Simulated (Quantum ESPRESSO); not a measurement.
# H (I4/mmm): potentials for phonons

Wanted: the same phonon run on H (I4/mmm) at several levels.

Main program and level: Quantum ESPRESSO 7.5; DFT LDA, scalar-relativistic, plane waves, PseudoDojo norm-conserving pseudopotentials.

Most raw output is cut from this account.

**1. The starting structure**

Symmetry: I4/mmm, No. 139, tetragonal system. The conventional cell has a = 3.383 Å, b = 3.383 Å, c = 4.117 Å, α = 90.00°, β = 90.00°, γ = 90.00°. H has 1 H at 0.74 Å nearest.

**2. A probe with smearing**

Before anything dear is run, a loose run with smearing shows whether this is a metal and how far the cell is from rest.

File probe.in:

```
&control
   calculation = 'scf'
   prefix = 'x'
   outdir = './tmp'
   pseudo_dir = './pseudo'
   tprnfor = .true.
   tstress = .true.
   verbosity = 'high'
/
&system
   ibrav = 0
   nat = 2
   ntyp = 1
   ecutwfc = 74.0
   occupations = 'smearing'
   smearing = 'gaussian'
   degauss = 0.01
/
&electrons
   conv_thr = 1.0d-07
   mixing_beta = 0.7
   electron_maxstep = 100
/
ATOMIC_SPECIES
 H       1.0080  H.upf
CELL_PARAMETERS angstrom
    -1.691534470    1.691534470    2.058473990
     1.691534470   -1.691534470    2.058473990
     1.691534470    1.691534470   -2.058473990
ATOMIC_POSITIONS crystal
 H      0.909862290   0.909862290   0.000000000
 H      0.090137710   0.090137710   0.000000000
K_POINTS automatic
 8 8 8 0 0 0
```

Launch:

```sh
$ OMP_NUM_THREADS=1 mpirun -n 4 pw.x -nk 4 -in probe.in > probe.out
```

It took 1.6 s on 4 MPI ranks of Arm Neoverse V2, shared host; 6 s of CPU time.

Numbers from this step:

```yaml
volume_per_atom: 11.78 Å³
pressure: 0.8333 GPa
gap_on_the_k_mesh: 8.312 eV
```

A gap of 8.3 eV opens on this mesh, so the crystal is taken as an insulator; the start stands at 0.83 GPa.

**3. Relaxing the cell and atoms**

The harmonic expansion starts where the forces on the atoms vanish, and stress shifts the frequencies, so cell and atoms are relaxed with tight thresholds.

File relax.in:

```
&control
   calculation = 'vc-relax'
   prefix = 'x'
   outdir = './tmp'
   pseudo_dir = './pseudo'
   tprnfor = .true.
   tstress = .true.
   forc_conv_thr = 2.0d-05
   etot_conv_thr = 1.0d-07
   nstep = 40
/
&system
   ibrav = 0
   nat = 2
   ntyp = 1
   ecutwfc = 74.0
   occupations = 'fixed'
   nbnd = 3
/
&electrons
   conv_thr = 1.0d-11
   mixing_beta = 0.7
   electron_maxstep = 100
/
&ions
/
&cell
   press_conv_thr = 0.2
/
ATOMIC_SPECIES
 H       1.0080  H.upf
CELL_PARAMETERS angstrom
    -1.691534470    1.691534470    2.058473990
     1.691534470   -1.691534470    2.058473990
     1.691534470    1.691534470   -2.058473990
ATOMIC_POSITIONS crystal
 H      0.909862290   0.909862290   0.000000000
 H      0.090137710   0.090137710   0.000000000
K_POINTS automatic
 10 10 10 0 0 0
```

Launch:

```sh
$ OMP_NUM_THREADS=1 mpirun -n 4 pw.x -nk 4 -in relax.in > relax.out
```

Run time: 30 s. Hardware: 4 MPI ranks; 2 min of CPU time.

The steps of the relaxation (22 of 32):

```csv
step,energy less that of the first step (eV),largest force (eV/Å),pressure (GPa),volume (Å³)
1,0.0000,0.9185,0.83,23.56
2,-0.0078,0.4735,-1.59,23.66
4,-0.0127,0.0390,-0.67,23.43
5,-0.0134,0.0835,-0.60,23.27
7,-0.0157,0.1687,-0.44,22.70
8,-0.0178,0.2192,-0.34,22.20
10,-0.0250,0.3585,-0.01,20.39
11,-0.0305,0.4601,0.34,18.86
13,-0.0381,0.5646,1.35,15.62
14,-0.0409,0.3711,1.04,15.18
16,-0.0432,0.0105,0.00,15.26
17,-0.0432,0.0177,-0.03,15.27
19,-0.0433,0.0309,-0.07,15.28
20,-0.0433,0.0377,-0.09,15.28
22,-0.0434,0.0516,-0.14,15.30
23,-0.0436,0.0564,-0.15,15.30
25,-0.0438,0.0386,-0.12,15.30
26,-0.0438,0.0243,-0.08,15.29
28,-0.0438,0.0112,-0.04,15.27
29,-0.0438,0.0073,-0.03,15.26
31,-0.0438,0.0000,0.00,15.25
32,-0.0435,0.0002,-0.03,15.25
```

```csv
cell as run,before,after,change
a (Å),3.156,2.770,-12.2 %
b (Å),3.156,2.770,-12.2 %
c (Å),3.156,2.770,-12.2 %
α (°),115.18,119.00,+3.3 %
β (°),115.18,119.00,+3.3 %
γ (°),98.58,91.74,-6.9 %
volume (Å³/atom),11.78,7.62,-35.3 %
```

The atoms that moved most (Å, as changes of fractional coordinates times the final cell):

```csv
atom,dx,dy,dz,length
H1,0.000,0.000,-0.037,0.037
H2,0.000,0.000,0.037,0.037
```

The relaxed structure:

```xyz
2
Lattice="-1.4059 1.4059 1.9287 1.4059 -1.4059 1.9287 1.4059 1.4059 -1.9287" Properties=species:S:1:pos:R:3 pbc="T T T"
H     0.0000    0.0000    3.4723
H     0.0000    0.0000    0.3850
```

The last row of the table of steps is pw.x's closing run on a basis chosen anew for the final cell, so its energy can jump.

Numbers from this step:

```
volume per atom   : 7.624 Å³
pressure          : -0.03 GPa
gap on the k-mesh : 7.184 eV
```

The volume changes by -35.3 % from the cell with which this run began.

**4. Self-consistent run for the response**

Perturbation theory inherits every error of the wavefunctions, so the threshold is set near the limit of the arithmetic. With a gap, occupations are fixed, which also allows the response to an electric field.

File scf.in:

```
&control
   calculation = 'scf'
   prefix = 'x'
   outdir = './tmp'
   pseudo_dir = './pseudo'
   tprnfor = .true.
   tstress = .true.
/
&system
   ibrav = 0
   nat = 2
   ntyp = 1
   ecutwfc = 74.0
   occupations = 'fixed'
   nbnd = 3
/
&electrons
   conv_thr = 1.0d-12
   mixing_beta = 0.7
   electron_maxstep = 100
/
ATOMIC_SPECIES
 H       1.0080  H.upf
CELL_PARAMETERS angstrom
    -1.405886566    1.405886566    1.928668408
     1.405886566   -1.405886566    1.928668408
     1.405886566    1.405886566   -1.928668408
ATOMIC_POSITIONS crystal
 H      0.900180838   0.900180838   0.000000000
 H      0.099819162   0.099819162   0.000000000
K_POINTS automatic
 12 12 12 0 0 0
```

Launch:

```sh
$ OMP_NUM_THREADS=1 mpirun -n 4 pw.x -nk 4 -in scf.in > scf.out
```

Elapsed: 2.1 s, on 4 MPI ranks; 8 s of CPU time.

The cell stands at -0.03 GPa, close enough for phonons.

**5. Linear response at Γ**

At q = 0 one unit cell holds all displacements; symmetry groups them into irreducible representations that are solved one by one. The response to a field gives ε∞ and the Born charges, which polar modes need.

File ph.in:

```
phonons
&inputph
   prefix = 'x'
   outdir = './tmp'
   fildyn = 'g.dyn'
   tr2_ph = 1.0d-18
   epsil = .true.
/
0.000000000000 0.000000000000 0.000000000000
```

Launch:

```sh
$ OMP_NUM_THREADS=1 mpirun -n 4 ph.x -nk 4 -in ph.in > ph.out
```

Run time: 10 s. Hardware: 4 MPI ranks.

Read from the output:

- miss of the charge sum rule: 4.00e-5 e
- largest acoustic frequency at the zone centre before the sum rule: -0.76 cm⁻¹
- highest optical zone-centre mode (no LO-TO term): 4072 cm⁻¹
- lowest optical zone-centre mode: 215.1 cm⁻¹
- mean high-frequency dielectric constant: 2.015

The Born charge (rows field, columns displacement), before the sum rule vanishes on all sites.

High-frequency dielectric tensor:

```
1.88 0.00 0.00
0.00 1.88 0.00
0.00 0.00 2.29
```

The acoustic modes at Γ come out as far as 0.8 cm⁻¹ from zero, where they should vanish, a small numerical error; the Born charges miss their sum rule by 4.0e-5 e, which is good.

**6. Zone-centre analysis**

A rigid shift of the crystal must cost nothing, but grids and finite bases break this; the acoustic sum rule is imposed before the matrix is diagonalised again.

File dynmat.in:

```
&input
   fildyn = 'g.dyn'
   asr = 'crystal'
   fileig = 'dynmat.eig'
   lperm = .true.
/
```

Launch:

```sh
$ dynmat.x -in dynmat.in > dynmat.out
```

Wall time 0.48 s (1 thread).

Unit eigenvectors of the mass-weighted matrix after the sum rule; no LO-TO term. Modes at Γ:

```csv
mode,frequency (cm⁻¹),symmetry
1,0.0,acoustic
2,0.0,acoustic
3,0.0,acoustic
4,215.1,Eg
5,215.1,Eg
6,4071.8,A1g
```

Displacements in mode 4 (215.1 cm⁻¹), the largest set to 1:
```
H1   0.00  1.00  0.00
H2   0.00 -1.00  0.00
```

Displacements in mode 6 (4071.8 cm⁻¹), the largest set to 1:
```
H1   0.00  0.00  1.00
H2   0.00  0.00 -1.00
```

The rule moves no optical mode by more than 0.1 cm⁻¹.

**7. Relaxing the cell and atoms, LDA, JTH PAW**

Each level has its own equilibrium cell, and frequencies belong to that cell.

The potential files change with the level, under the same file names as before.

This step: DFT LDA, scalar-relativistic, plane waves, JTH PAW pseudopotentials (Quantum ESPRESSO 7.5).

File relax.in:

```
&control
   calculation = 'vc-relax'
   prefix = 'x'
   outdir = './tmp'
   pseudo_dir = './pseudo'
   tprnfor = .true.
   tstress = .true.
   forc_conv_thr = 2.0d-05
   etot_conv_thr = 1.0d-07
   nstep = 40
/
&system
   ibrav = 0
   nat = 2
   ntyp = 1
   ecutwfc = 40.0
   ecutrho = 200.0
   occupations = 'fixed'
   nbnd = 3
/
&electrons
   conv_thr = 1.0d-11
   mixing_beta = 0.7
   electron_maxstep = 100
/
&ions
/
&cell
   press_conv_thr = 0.2
/
ATOMIC_SPECIES
 H       1.0080  H.upf
CELL_PARAMETERS angstrom
    -1.405886566    1.405886566    1.928668408
     1.405886566   -1.405886566    1.928668408
     1.405886566    1.405886566   -1.928668408
ATOMIC_POSITIONS crystal
 H      0.900180838   0.900180838   0.000000000
 H      0.099819162   0.099819162   0.000000000
K_POINTS automatic
 12 12 12 0 0 0
```

Launch:

```sh
$ OMP_NUM_THREADS=1 mpirun -n 4 pw.x -nk 4 -in relax.in > relax.out
```

It took 5.5 s on 4 MPI ranks.

Relaxation path:

```csv
step,energy less that of the first step (eV),largest force (eV/Å),pressure (GPa),volume (Å³)
1,0.0000,0.0493,-0.25,15.25
2,-0.0001,0.0145,-0.41,15.23
3,-0.0002,0.0208,-0.41,15.18
4,-0.0004,0.0228,-0.37,15.10
5,-0.0006,0.0196,-0.31,14.99
6,-0.0008,0.0130,-0.20,14.81
7,-0.0010,0.0020,-0.03,14.56
8,-0.0010,0.0002,0.00,14.51
9,-0.0010,0.0003,0.00,14.51
10,0.0008,0.0032,-0.07,14.51
```

```csv
"conventional cell, symmetrised",before,after,change
a (Å),2.812,2.761,-1.8 %
b (Å),2.812,2.761,-1.8 %
c (Å),3.857,3.807,-1.3 %
volume (Å³/atom),7.62,7.26,-4.8 %
```

Final coordinates:

```
H
1.0
    -1.38064    1.38064    1.90330
     1.38064   -1.38064    1.90330
     1.38064    1.38064   -1.90330
H
2
Cartesian
  0.0000 0.0000 3.4209
  0.0000 0.0000 0.3857
```

This step gave:

| Property | Result |
| --- | --- |
| volume per atom | 7.256 Å³ |
| pressure | -0.07467 GPa |
| gap on the k-mesh | 7.023 eV |

The volume changes by -4.8 % from the cell with which this run began.

**8. Self-consistent run for the response, LDA, JTH PAW**

File scf.in:

```
&control
   calculation = 'scf'
   prefix = 'x'
   outdir = './tmp'
   pseudo_dir = './pseudo'
   tprnfor = .true.
   tstress = .true.
/
&system
   ibrav = 0
   nat = 2
   ntyp = 1
   ecutwfc = 40.0
   ecutrho = 200.0
   occupations = 'fixed'
   nbnd = 3
/
&electrons
   conv_thr = 1.0d-12
   mixing_beta = 0.7
   electron_maxstep = 100
/
ATOMIC_SPECIES
 H       1.0080  H.upf
CELL_PARAMETERS angstrom
    -1.380636816    1.380636816    1.903298681
     1.380636816   -1.380636816    1.903298681
     1.380636816    1.380636816   -1.903298681
ATOMIC_POSITIONS crystal
 H      0.898668485   0.898668485   0.000000000
 H      0.101331515   0.101331515   0.000000000
K_POINTS automatic
 12 12 12 0 0 0
```

Launch:

```sh
$ OMP_NUM_THREADS=1 mpirun -n 4 pw.x -nk 4 -in scf.in > scf.out
```

The job ended after 1.4 s (4 MPI ranks; 5.3 s of CPU time).

**9. Linear response at Γ, LDA, JTH PAW**

It starts from a fresh copy of the ground state of step 8.

ph.in is that of step 5.

Launch:

```sh
$ OMP_NUM_THREADS=1 mpirun -n 4 ph.x -nk 4 -in ph.in > ph.out
```

Wall time 6.5 s (4 MPI ranks); 26 s of CPU time.

This step gave:

| Property | Result |
| --- | --- |
| miss of the charge sum rule | 0.00116 e |
| largest acoustic frequency at the zone centre before the sum rule | -1.83 cm⁻¹ |
| highest optical zone-centre mode (no LO-TO term) | 4070 cm⁻¹ |
| lowest optical zone-centre mode | 214.8 cm⁻¹ |
| mean high-frequency dielectric constant | 2.083 |

Born charge (rows field, columns displacement), before the sum rule (e), principal values of the symmetric part by kind of site:

```csv
atom,atoms with these values,low,middle,high,mean
H1,2,0.0006,0.0006,0.0006,0.0006
```

In full for H1:

```
0.0006 0.0000 0.0000
0.0000 0.0006 0.0000
0.0000 0.0000 0.0006
```

The acoustic modes at Γ come out as far as 1.8 cm⁻¹ from zero, where they should vanish, a small numerical error; the Born charges miss their sum rule by 0.0012 e, which is good.

**10. Zone-centre analysis, LDA, JTH PAW**

dynmat.in is that of step 6.

Launch:

```sh
$ dynmat.x -in dynmat.in > dynmat.out
```

Wall time 0.47 s (1 thread).

Unit eigenvectors of the mass-weighted matrix after the sum rule; no LO-TO term. Modes at Γ:

```csv
mode,frequency (cm⁻¹),symmetry
1,0.0,acoustic
2,0.0,acoustic
3,0.0,acoustic
4,214.8,Eg
5,214.8,Eg
6,4070.4,A1g
```

With LDA and JTH PAW the highest optical mode lies at 4070 cm⁻¹, -0.0 % from the first level, in a cell 4.8 % smaller.

**11. All levels side by side**

Crystal sum rule. Levels:

```csv
functional,potentials,ecutwfc (Ry),k mesh,volume (Å³/atom),pressure (GPa),gap (eV),optical mode 1 (cm⁻¹),optical mode 2 (cm⁻¹),optical mode 3 (cm⁻¹),mean ε∞,CPU time (s)
LDA,PseudoDojo norm-conserving,74,12x12x12,7.624,-0.03,7.184,215.1,215.1,4072,2.015,49.5
LDA,JTH PAW,40,12x12x12,7.256,-0.07,7.023,214.8,214.8,4070,2.083,31
```

**12. What came out**

```json
{
  "space group after relaxation": "I4/mmm",
  "volume per atom": "7.62 Å³",
  "gap on the k-mesh": "7.18 eV",
  "highest optical zone-centre mode (no LO-TO term)": "4072 cm⁻¹",
  "lowest optical zone-centre mode": "215.1 cm⁻¹",
  "mean high-frequency dielectric constant": "2.01",
  "imaginary optical modes at the zone centre, first level (no q mesh in this session)": "none",
  "highest listed optical mode, LDA with PseudoDojo NC": "4072 cm⁻¹",
  "highest listed optical mode, LDA with JTH PAW": "4070 cm⁻¹"
}
```

In words: Counted from their means, the levels span 4.9 % in volume and 0.0 % in the highest listed mode, with one functional throughout. Left out of this account: PBEsol with PseudoDojo NC, since it is gradient-corrected and no frozen-mode check or second program bears its response out; Wu-Cohen GGA with GBRV ultrasoft, since it is gradient-corrected and no frozen-mode check or second program bears its response out; vdW-DF-cx with GBRV ultrasoft, since it is gradient-corrected and no frozen-mode check or second program bears its response out. What is said of the levels holds for those shown. At the LDA level the optical modes of H (I4/mmm) at the zone centre run from 215 to 4072 cm⁻¹. These are harmonic frequencies at zero temperature: anharmonic shifts and linewidths and thermal expansion are left out. The structure comes from a database and need not be the phase that is stable at ambient conditions.

[Host names and launcher messages were left out of these logs when they were recorded.]

[Logs are printed without paths, hosts, clocks, repeated set-up lines and the standing remarks that a program may print on its own settings, such as how far it seeks lower states.]

[Hosts, paths, dates, database ids (printed as entryN), source tags and the programs' standing remarks are cut or masked in the printed files.]
